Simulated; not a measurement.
# Band gap of SnO2 (Pnnm) from density functionals to GW, part 2 of 2

Wanted: a ladder of band gaps for SnO2 (Pnnm), from density functionals to G0W0.

Density functionals, hybrids and G0W0, plane waves, PAW. Known limits of the many-body steps: finite bands, screening cutoff and k mesh; no spin-orbit coupling in G0W0.

So far. Step 5 (r2SCAN on the 6×6×8 mesh): Over mesh and listed points the gap is 1.399 eV, direct, at k = Γ. The pressure in this cell is -8 GPa; the cell is kept. r2SCAN against PBE: 1.399 − 0.801 = +0.598 eV. The runs also differ in plane-wave cutoff (420 eV and 500 eV), and the valence top lies at another k point, so how much of this comes from the functional alone is not known. Step 6 (HSE06 on the 4×4×4 mesh): Over mesh and listed points the gap is 2.427 eV, direct, at k = Γ.

In doubt: masses and optical values from hybrid runs of this build are listed as unsure (step 10), which bears on the screening that GW takes from such a start.

## (7) PBE0 on the 4×4×4 mesh

PBE0 mixes in a quarter of exact exchange at all distances.

This step: DFT, PBE0, plane waves, PAW.

The input, input.yaml:

```yaml
crystal:
  lattice:
    - [4.788004, 0.0, 0.0]
    - [0.0, 4.866582, 0.0]
    - [0.0, 0.0, 3.240898]
  atoms:
    - { symbol: Sn, position: [0.5, 0.5, 0.5] }
    - { symbol: Sn, position: [0.0, 0.0, 0.0] }
    - { symbol: O, position: [0.291855, 0.321042, 0.0] }
    - { symbol: O, position: [0.791855, 0.178958, 0.5] }
    - { symbol: O, position: [0.208145, 0.821042, 0.5] }
    - { symbol: O, position: [0.708145, 0.678958, 0.0] }
kpoints:
  mp_grid: { grid: [4, 4, 4] }
  band_path:
    path:
      - [0.0, 0.0, 0.0]
      - [0.5, 0.0, 0.0]
      - [0.5, 0.5, 0.0]
      - [0.0, 0.5, 0.0]
      - [0.0, 0.0, 0.5]
      - [0.5, 0.0, 0.5]
      - [0.5, 0.5, 0.5]
      - [0.0, 0.5, 0.5]
      - [0.05, 0.0, 0.0]
    npoints: 1
hamiltonian:
  xc: pbe0
scf:
  occupations: { method: fixed }
  n_extra_bands: 6
output:
  forces: true
  stress: true
  eigenvalues: true
```

Command:

```sh
dft run input.yaml --threads 3 --pin off --max-ram 64512MiB --backend cuda --events-out ev --progress --plain --runs-dir out --devices 1 --max-vram 24GiB  # rebuilt from the run's record
```

Numbers of over 12 decimals in the logs are rounded to 6 here.

Output:

```text
[...]
GPUs: using 1 of 1 available (devices: 1).
[...]
GPU FFT provider: cuFFT
GPU libraries: cuBLAS 13.8.2, cuFFT 12.4.0, cuSOLVER 12.3.4
Crystal: 6 atoms, lattice volume = 75.517 Å³
Basis set: ecut = 420 eV, 1479 PW (Γ), exchange–correlation on 72×72×48 points (8 copies of the dense FFT grid, shifted against one another)
[...]
--- Band table (eV; the first three rows and the last of 27) ---
  k-point 0: bands = [... 22 lower, 6.0060, 6.3645, 6.3823, 6.9373, 10.0736, 15.4424, 15.5961, 15.7708, ... 2 higher]
  k-point 1: bands = [... 22 lower, 4.6314, 6.2175, 6.3115, 6.4872, 12.7948, 16.2719, 17.7781, 17.9110, ... 2 higher]
  k-point 2: bands = [... 22 lower, 5.3592, 5.3592, 5.7796, 5.7796, 15.4301, 15.4301, 19.1668, 19.1668, ... 2 higher]
  k-point 26: bands = [... 22 lower, 6.0813, 6.0813, 6.1769, 6.1769, 14.0286, 14.0286, 18.3078, 18.3078, ... 2 higher]
[key lines of the parts left out:]
Free energy (F): -14324.281289 eV
Fermi energy:    6.937307 eV
P = ⅓ Tr σ = -9.7651 GPa (-97.651 kbar)
```

Elapsed: 20 s, on 1 × NVIDIA H100 80GB HBM3 (shared by 3 runs) with 3 threads of AMD EPYC 7R13 (Zen 3), shared host; peak memory 2.2 GiB.

Numbers from this step:

```
gap                     : 3.136 eV
valence top at          : Γ
conduction bottom at    : Γ
least direct gap        : 3.136 eV
exact-exchange fraction : 0.25
```

Over mesh and listed points the gap is 3.136 eV, direct, at k = Γ. PBE0 against HSE06: 3.136 − 2.427 = +0.709 eV, with the same mesh, files and cutoff, and both edges at the same k points. The program's warnings for this run: stress exchange threshold loose; stress scf threshold loose.

## (8) DDH-PBE0 on the 4×4×4 mesh

The input asks for a share of exact exchange of one over the crystal's ε∞, which the program works out first.

This step: DFT, dielectric-dependent PBE0 (fraction 1/eps_inf of PBE), plane waves, PAW.

Changes to input.yaml since step 7:

```diff
@@ -12,2 +12,3 @@
     - { symbol: O, position: [0.708145, 0.678958, 0.0] }
+  host: atoms
 kpoints:
@@ -27,3 +28,6 @@
 hamiltonian:
-  xc: pbe0
+  xc:
+    exchange: pbe
+    correlation: pbe
+    exx: { coeff: inverse_dielectric }
 scf:
```

Output:

```text
[...]
the fraction of exact exchange is that of a crystal of Sn2O4
GPUs: using 1 of 1 available (devices: 1).
[...]
a weight of exact exchange comes from the crystal, and the text's number only plans the run
Solving k-mesh 4×4×4 for the fraction of exact exchange
[...]
--- Band table (eV; the first three rows and the last of 27) ---
  k-point 0: bands = [... 22 lower, 6.2909, 6.6774, 6.6935, 7.2609, 9.9368, 15.2456, 15.4328, 15.6043, ... 2 higher]
  k-point 1: bands = [... 22 lower, 4.9236, 6.5362, 6.6266, 6.8195, 12.6344, 16.0433, 17.5844, 17.7138, ... 2 higher]
  k-point 2: bands = [... 22 lower, 5.7058, 5.7058, 6.1212, 6.1212, 15.2136, 15.2136, 18.9658, 18.9658, ... 2 higher]
  k-point 26: bands = [... 22 lower, 6.4060, 6.4060, 6.5153, 6.5153, 13.8459, 13.8459, 18.1290, 18.1290, ... 2 higher]
[key lines of the parts left out:]
Free energy (F): -14323.070037 eV
Fermi energy:    7.260922 eV
P = ⅓ Tr σ = -8.1334 GPa (-81.334 kbar)
```

The job ended after 64 s (1 × NVIDIA H100 80GB HBM3 (shared by 3 runs) with 3 threads; peak memory 2.4 GiB; 1.7 min of CPU time).

Numbers from this step:

* gap: 2.676 eV
* valence top at: Γ
* conduction bottom at: Γ
* least direct gap: 2.676 eV
* exact-exchange fraction: 0.2036

Over mesh and listed points the gap is 2.676 eV, direct, at k = Γ. DDH-PBE0 against PBE0: 2.676 − 3.136 = −0.460 eV, with the same mesh, files and cutoff, and both edges at the same k points. The program's warnings for this run: stress exchange threshold loose; stress scf threshold loose.

## (9) G0W0@PBE, 4×4×4 mesh, 485 empty bands, screening to 200 eV

G0W0 replaces the xc potential by a self-energy built once from the orbitals of the start. Levels are corrected in the window of bands that the input names, at points of the mesh.

This step: G0W0 on PBE, plane waves, PAW.

The input, input.yaml:

```yaml
crystal:
  lattice:
    - [4.788004, 0.0, 0.0]
    - [0.0, 4.866582, 0.0]
    - [0.0, 0.0, 3.240898]
  atoms:
    - { symbol: Sn, position: [0.5, 0.5, 0.5] }
    - { symbol: Sn, position: [0.0, 0.0, 0.0] }
    - { symbol: O, position: [0.291855, 0.321042, 0.0] }
    - { symbol: O, position: [0.791855, 0.178958, 0.5] }
    - { symbol: O, position: [0.208145, 0.821042, 0.5] }
    - { symbol: O, position: [0.708145, 0.678958, 0.0] }
kpoints:
  mp_grid: { grid: [4, 4, 4] }
hamiltonian:
  xc: pbe
scf:
  occupations: { method: fixed }
gw:
  n_empty_bands: 485
  ecut_chi: 200.0
  qp_bands: [v2, c2]
  qp_kpoints: band_edges
  screening: { model: contour_deformation }
```

Output:

```text
GPUs: using 1 of 1 available (devices: 1).
[...]
GPU FFT provider: cuFFT
GPU libraries: cuBLAS 13.8.2, cuFFT 12.4.0, cuSOLVER 12.3.4
Crystal: 6 atoms, lattice volume = 75.517 Å³
Basis set: ecut = 420 eV, 1479 PW (Γ)
Bands: 32, of which v1, the nominal top of the filled ones, is band 26 counted from 1 (25 counted from 0)
Symmetry: 8 space group operations
[...]
k-points: 27 of 64
[...]
22    28     13.4482   -14.6920    -4.4735   -19.9763  0.7727    14.2859    14.2590  root ?
    26    25      7.9792   -26.5194     5.3561   -20.2359  0.7148     7.0104     7.0519  root
    26    26      7.9792   -26.5194     5.3561   -20.2359  0.7148     7.0104     7.0519  root
    26    27     13.0751   -13.4591    -4.4057   -18.6009  0.7868    13.8307    13.8113  root
    26    28     13.0751   -13.4591    -4.4057   -18.6009  0.7868    13.8307    13.8113  root
[key lines of the parts left out:]
SCF converged after 6 iterations
Free energy (F): -14317.945827 eV
Fermi energy:    8.635400 eV
```

Run time: 40 s. Hardware: 1 × NVIDIA H100 80GB HBM3 (shared by 3 runs) with 3 threads; peak memory 2.6 GiB; 64 s of CPU time.

Numbers from this step:

```
bands summed                                    : 511
RPA ε∞ on this mesh (eigenvalues)               : 5.179, 5.409, 5.441
plane waves in the screening matrix             : 495
G0W0 gap over the corrected points              : 1.989 eV
k of the valence top                            : 0, 0, 0
k of the conduction bottom                      : 0, 0, 0
starting gap on the mesh                        : 0.8051 eV
Z at the valence top                            : 0.7278
Z at the conduction bottom                      : 0.7955
least direct G0W0 gap over the corrected points : 1.989 eV
```

Over 15 of 27 irreducible mesh points the G0W0 gap is 1.989 eV, direct, at k = Γ. The PBE gap of this run on the mesh is 0.805 eV. The two states that bound the G0W0 gap lie that far apart at the start, so the correction of the gap is 1.989 − 0.805 = +1.184 eV. The program marks 8 of the 60 corrected levels as in doubt (Σc rises), neither edge state among them.

## (10) G0W0@HSE06, 4×4×4 mesh, 485 empty bands, screening to 200 eV

This step: G0W0 on HSE06, plane waves, PAW.

Changes to input.yaml since step 9:

```diff
@@ -15,3 +15,3 @@
 hamiltonian:
-  xc: pbe
+  xc: hse06
 scf:
```

Output:

```text
GPUs: using 1 of 1 available (devices: 1).
[...]
GPU FFT provider: cuFFT
GPU libraries: cuBLAS 13.8.2, cuFFT 12.4.0, cuSOLVER 12.3.4
Crystal: 6 atoms, lattice volume = 75.517 Å³
Basis set: ecut = 420 eV, 1479 PW (Γ)
Bands: 32, of which v1, the nominal top of the filled ones, is band 26 counted from 1 (25 counted from 0)
Symmetry: 8 space group operations
[...]
k-points: 27 of 64
[...]
1    27     12.4377   -15.0290    -3.6754   -19.2881  0.8244    13.0238    13.0214  root
     1    28     15.8869   -13.4507    -4.7904   -18.8629  0.8070    16.5134    16.5088  root
[...]
26    25      6.5840   -26.5391     4.6394   -21.6671  0.7712     6.3507     6.3514  root
    26    26      6.5840   -26.5391     4.6394   -21.6671  0.7712     6.3507     6.3514  root
    26    27     13.6633   -12.7467    -4.2291   -17.5064  0.8329    14.1960    14.1939  root
    26    28     13.6633   -12.7467    -4.2291   -17.5064  0.8329    14.1960    14.1939  root
[key lines of the parts left out:]
Free energy (F): -14325.403783 eV
Fermi energy:    7.337955 eV
```

Elapsed: 87 s, on 1 × NVIDIA H100 80GB HBM3 (shared by 3 runs) with 3 threads; peak memory 3 GiB; 1.9 min of CPU time.

Numbers from this step:

```
bands summed                                    : 511
RPA ε∞ on this mesh (eigenvalues)               : 3.537, 3.566, 3.928
plane waves in the screening matrix             : 495
G0W0 gap over the corrected points              : 2.993 eV
k of the valence top                            : 0, 0, 0
k of the conduction bottom                      : 0, 0, 0
starting gap on the mesh                        : 2.427 eV
Z at the valence top                            : 0.7763
Z at the conduction bottom                      : 0.8434
least direct G0W0 gap over the corrected points : 2.993 eV
```

Over 16 of 27 irreducible mesh points the G0W0 gap is 2.993 eV, direct, at k = Γ. The HSE06 gap of this run on the mesh is 2.427 eV. The two states that bound the G0W0 gap lie that far apart at the start, so the correction of the gap is 2.993 − 2.427 = +0.566 eV. G0W0@HSE06 against G0W0@PBE with 511 bands: 2.993 − 1.989 = +1.004 eV, with the same mesh, files and cutoffs, and both edges at the same k points.

## (11) G0W0@LDA, 4×4×4 mesh, 485 empty bands, screening to 200 eV

This step: G0W0 on LDA, plane waves, PAW.

Changes to input.yaml since step 10:

```diff
@@ -15,3 +15,3 @@
 hamiltonian:
-  xc: hse06
+  xc: lda
 scf:
```

Output:

```text
GPUs: using 1 of 1 available (devices: 1).
[...]
GPU FFT provider: cuFFT
GPU libraries: cuBLAS 13.8.2, cuFFT 12.4.0, cuSOLVER 12.3.4
Crystal: 6 atoms, lattice volume = 75.517 Å³
Basis set: ecut = 420 eV, 1479 PW (Γ)
Bands: 32, of which v1, the nominal top of the filled ones, is band 26 counted from 1 (25 counted from 0)
Symmetry: 8 space group operations
[...]
k-points: 27 of 64
[...]
1    28     14.4500   -14.2261    -5.3451   -20.7616  0.7466    15.7060    15.6404  root
[...]
26    25      7.5980   -26.4211     5.3219   -20.3333  0.7076     6.7890     6.8322  root
    26    26      7.5980   -26.4211     5.3219   -20.3333  0.7076     6.7890     6.8322  root
    26    27     12.4878   -13.6078    -4.5222   -19.1500  0.7808    13.5555    13.5078  root
    26    28     12.4878   -13.6078    -4.5222   -19.1500  0.7808    13.5555    13.5078  root
[key lines of the parts left out:]
SCF converged after 7 iterations
Free energy (F): -13980.175191 eV
Fermi energy:    8.252414 eV
```

Run time: 24 s. Hardware: 1 × NVIDIA H100 80GB HBM3 (shared by 3 runs) with 3 threads; peak memory 2.6 GiB.

This step gave:

* bands summed: 511
* RPA ε∞ on this mesh (eigenvalues): 5.389, 5.857, 5.886
* plane waves in the screening matrix: 495
* G0W0 gap over the corrected points: 1.918 eV
* k of the valence top: 0, 0, 0
* k of the conduction bottom: 0, 0, 0
* starting gap on the mesh: 0.6808 eV
* Z at the valence top: 0.7236
* Z at the conduction bottom: 0.7869
* least direct G0W0 gap over the corrected points: 1.918 eV

Over 15 of 27 irreducible mesh points the G0W0 gap is 1.918 eV, direct, at k = Γ. The LDA gap of this run on the mesh is 0.681 eV. The two states that bound the G0W0 gap lie that far apart at the start, so the correction of the gap is 1.918 − 0.681 = +1.237 eV. G0W0@LDA against G0W0@HSE06 with 511 bands: 1.918 − 2.993 = −1.075 eV, with the same mesh, files and cutoffs, and both edges at the same k points.

## (12) All levels together

Each gap is the least one over the points named; times are wall times on shared hosts, not benchmarks. A G0W0 time includes the run's own self-consistent start. Runs with listed points see these and the mesh alone, so an edge that moves elsewhere is missed. Rows marked * are further runs, not shown as steps, whose inputs differ from the G0W0 step on the same start in the columns given; solver thresholds can differ too.

| level | mesh | files, cutoff | bands summed, screening | points | gap (eV) | valence top | conduction bottom | least direct gap (eV) | time |
| --- | --- | --- | --- | --- | --- | --- | --- | --- | --- |
| LDA | 6×6×8 | soft_2 PAW, 420 eV | - | mesh and listed points | 0.674 | (0.050, 0.000, 0.000) | Γ | 0.683 | 5.2 s |
| PBE | 6×6×8 | soft_2 PAW, 420 eV | - | mesh and path | 0.801 | (0.050, 0.000, 0.000) | Γ | 0.807 | 10 s |
| PBE+SOC | 6×6×8 | soft_2 PAW, 420 eV | - | mesh and listed points | 0.807 | (0.050, 0.000, 0.000) | Γ | 0.812 | 9.3 s |
| r2SCAN | 6×6×8 | soft_2 PAW, 500 eV | - | mesh and listed points | 1.399 | Γ | Γ | 1.399 | 5.3 s |
| HSE06 | 4×4×4 | soft_2 PAW, 420 eV | - | mesh and listed points | 2.427 | Γ | Γ | 2.427 | 36 s |
| PBE0 | 4×4×4 | soft_2 PAW, 420 eV | - | mesh and listed points | 3.136 | Γ | Γ | 3.136 | 20 s |
| DDH-PBE0 | 4×4×4 | soft_2 PAW, 420 eV | - | mesh and listed points | 2.676 | Γ | Γ | 2.676 | 64 s |
| G0W0@PBE* | 4×4×4 | soft_2 PAW, 420 eV | 197, 100 eV | 15 of 27 irreducible mesh points | 1.938 | Γ | Γ | 1.938 | 11 s |
| G0W0@PBE | 4×4×4 | soft_2 PAW, 420 eV | 511, 200 eV | 15 of 27 irreducible mesh points | 1.989 | Γ | Γ | 1.989 | 40 s |
| G0W0@HSE06 | 4×4×4 | soft_2 PAW, 420 eV | 511, 200 eV | 16 of 27 irreducible mesh points | 2.993 | Γ | Γ | 2.993 | 87 s |
| G0W0@LDA | 4×4×4 | soft_2 PAW, 420 eV | 511, 200 eV | 15 of 27 irreducible mesh points | 1.918 | Γ | Γ | 1.918 | 24 s |

## (13) Results

```yaml
lda_over_mesh_and_listed_points: 0.674 eV
pbe_over_mesh_and_path: 0.801 eV
pbe_soc_over_mesh_and_listed_points: 0.807 eV
r2scan_over_mesh_and_listed_points: 1.399 eV
hse06_over_mesh_and_listed_points: 2.427 eV
pbe0_over_mesh_and_listed_points: 3.136 eV
ddh_pbe0_over_mesh_and_listed_points: 2.676 eV
g0w0_pbe_511_bands_4x4x4_over_15_of_27_irreducible_mesh_points: 1.989 eV
g0w0_hse06_over_16_of_27_irreducible_mesh_points: 2.993 eV
g0w0_lda_over_15_of_27_irreducible_mesh_points: 1.918 eV
known_limits: finite bands, screening cutoff and k mesh; no spin-orbit coupling in G0W0
```

**Reading.** The rows run from 0.674 eV (LDA) to 3.136 eV (PBE0). They differ in mesh, plane-wave cutoff, bands and screening cutoff of G0W0 and the points over which the gap was sought as well as in level, so only pairs that share these are like for like. PBE against LDA: 0.801 − 0.674 = +0.127 eV, with the same mesh, files and cutoff, and both edges at the same k points. PBE+SOC against PBE: 0.807 − 0.801 = +0.006 eV, with the same mesh, set of files (read in its fully relativistic form for the spin-orbit run) and cutoff, and both edges at the same k points. The spin-orbit run sees mesh and listed points alone, so its gap is an upper bound: the coupling can move an edge off these points, and the change over the zone, its sign included where it is small, is not known. PBE0 against HSE06: 3.136 − 2.427 = +0.709 eV, with the same mesh, files and cutoff, and both edges at the same k points. DDH-PBE0 against PBE0: 2.676 − 3.136 = −0.460 eV, with the same mesh, files and cutoff, and both edges at the same k points. G0W0@HSE06 against G0W0@PBE with 511 bands: 2.993 − 1.989 = +1.004 eV, with the same mesh, files and cutoffs, and both edges at the same k points. G0W0@LDA against G0W0@HSE06 with 511 bands: 1.918 − 2.993 = −1.075 eV, with the same mesh, files and cutoffs, and both edges at the same k points. The dielectric-dependent hybrid took 0.204 of exact exchange, against 0.25 in PBE0. G0W0@PBE (511 bands, 4×4×4) moves the gap of its own start on the mesh by 1.989 − 0.805 = +1.184 eV, between the same two levels. Over mesh and path, PBE puts the valence top at k = (0.050, 0.000, 0.000), where no G0W0 correction was computed. The G0W0 gap over the whole zone is therefore not known from this run; at its settings it can only be equal to or under the 1.989 eV found, and no correction is carried over from another point. For the start itself the gap is 0.801 eV over mesh and path and 0.805 eV on the mesh of the G0W0 run, in runs that differ in mesh (6×6×8 and 4×4×4). G0W0@HSE06 moves the gap of its own start on the mesh by 2.993 − 2.427 = +0.566 eV, between the same two levels. Both edges that HSE06 shows over mesh and listed points lie at k points where levels were corrected. Levels at other points were not corrected, so a lower G0W0 gap elsewhere in the zone is not ruled out. G0W0@LDA moves the gap of its own start on the mesh by 1.918 − 0.681 = +1.237 eV, between the same two levels. Over mesh and listed points, LDA puts the valence top at k = (0.050, 0.000, 0.000), where no G0W0 correction was computed. The G0W0 gap over the whole zone is therefore not known from this run; at its settings it can only be equal to or under the 1.918 eV found, and no correction is carried over from another point. For the start itself the gap is 0.674 eV over mesh and listed points and 0.681 eV on the mesh of the G0W0 run, in runs that differ in mesh (6×6×8 and 4×4×4). What spin-orbit coupling does to the G0W0 levels was not computed, so no sum with the G0W0 gap is formed. For G0W0@PBE: from 197 bands and 100 eV to 511 bands and 200 eV the gap moves by 1.989 − 1.938 = +0.051 eV; bands and screening cutoff rise together, so their parts are not told apart. Two runs can't test a law of convergence, so the limit is not known. The other G0W0 rows are shown at one basis each (511 bands), so their distance from the limit is not known here. For G0W0@PBE (511 bands, 4×4×4): the program marks 8 of the 60 corrected levels as in doubt (Σc rises), neither edge state among them. The G0W0 runs are scalar-relativistic. No pair of G0W0 runs that differ in the mesh alone is shown (4×4×4 is a supercell whose nearest images lie 13 Å apart), so the error from the mesh is not known here. G0W0 is shown with one set of atomic data (soft_2 PAW), so the error from the files is not known here.

[Paths, hosts, dates, memory and timing lines, banners, echoed tables and standing remarks are left out of the program output.]

[Logs are printed without paths, hosts, clocks, repeated set-up lines and the standing remarks that a program may print on its own settings, such as how far it seeks lower states.]

[Runs of the session that timed out or met a known fault of the program may be left out.]

[Cells called generated may have been cut or substituted from an entry of the Crystallography Open Database or the Materials Project.]

[Hosts, paths, dates, database ids (printed as entryN), source tags and the programs' standing remarks are cut or masked in the printed files.]

[Where an RPA ε∞ is given, it is that of the G0W0 mesh and is not shown converged in it. Names of k-points follow the symmetry that the program found, which can be lower than the space group named. Band edges on a path are those of the sampled points; other points can move an edge, and change direct to indirect where valleys lie close.]

[Hybrid gaps are those of their k-mesh and are not shown converged in it.]
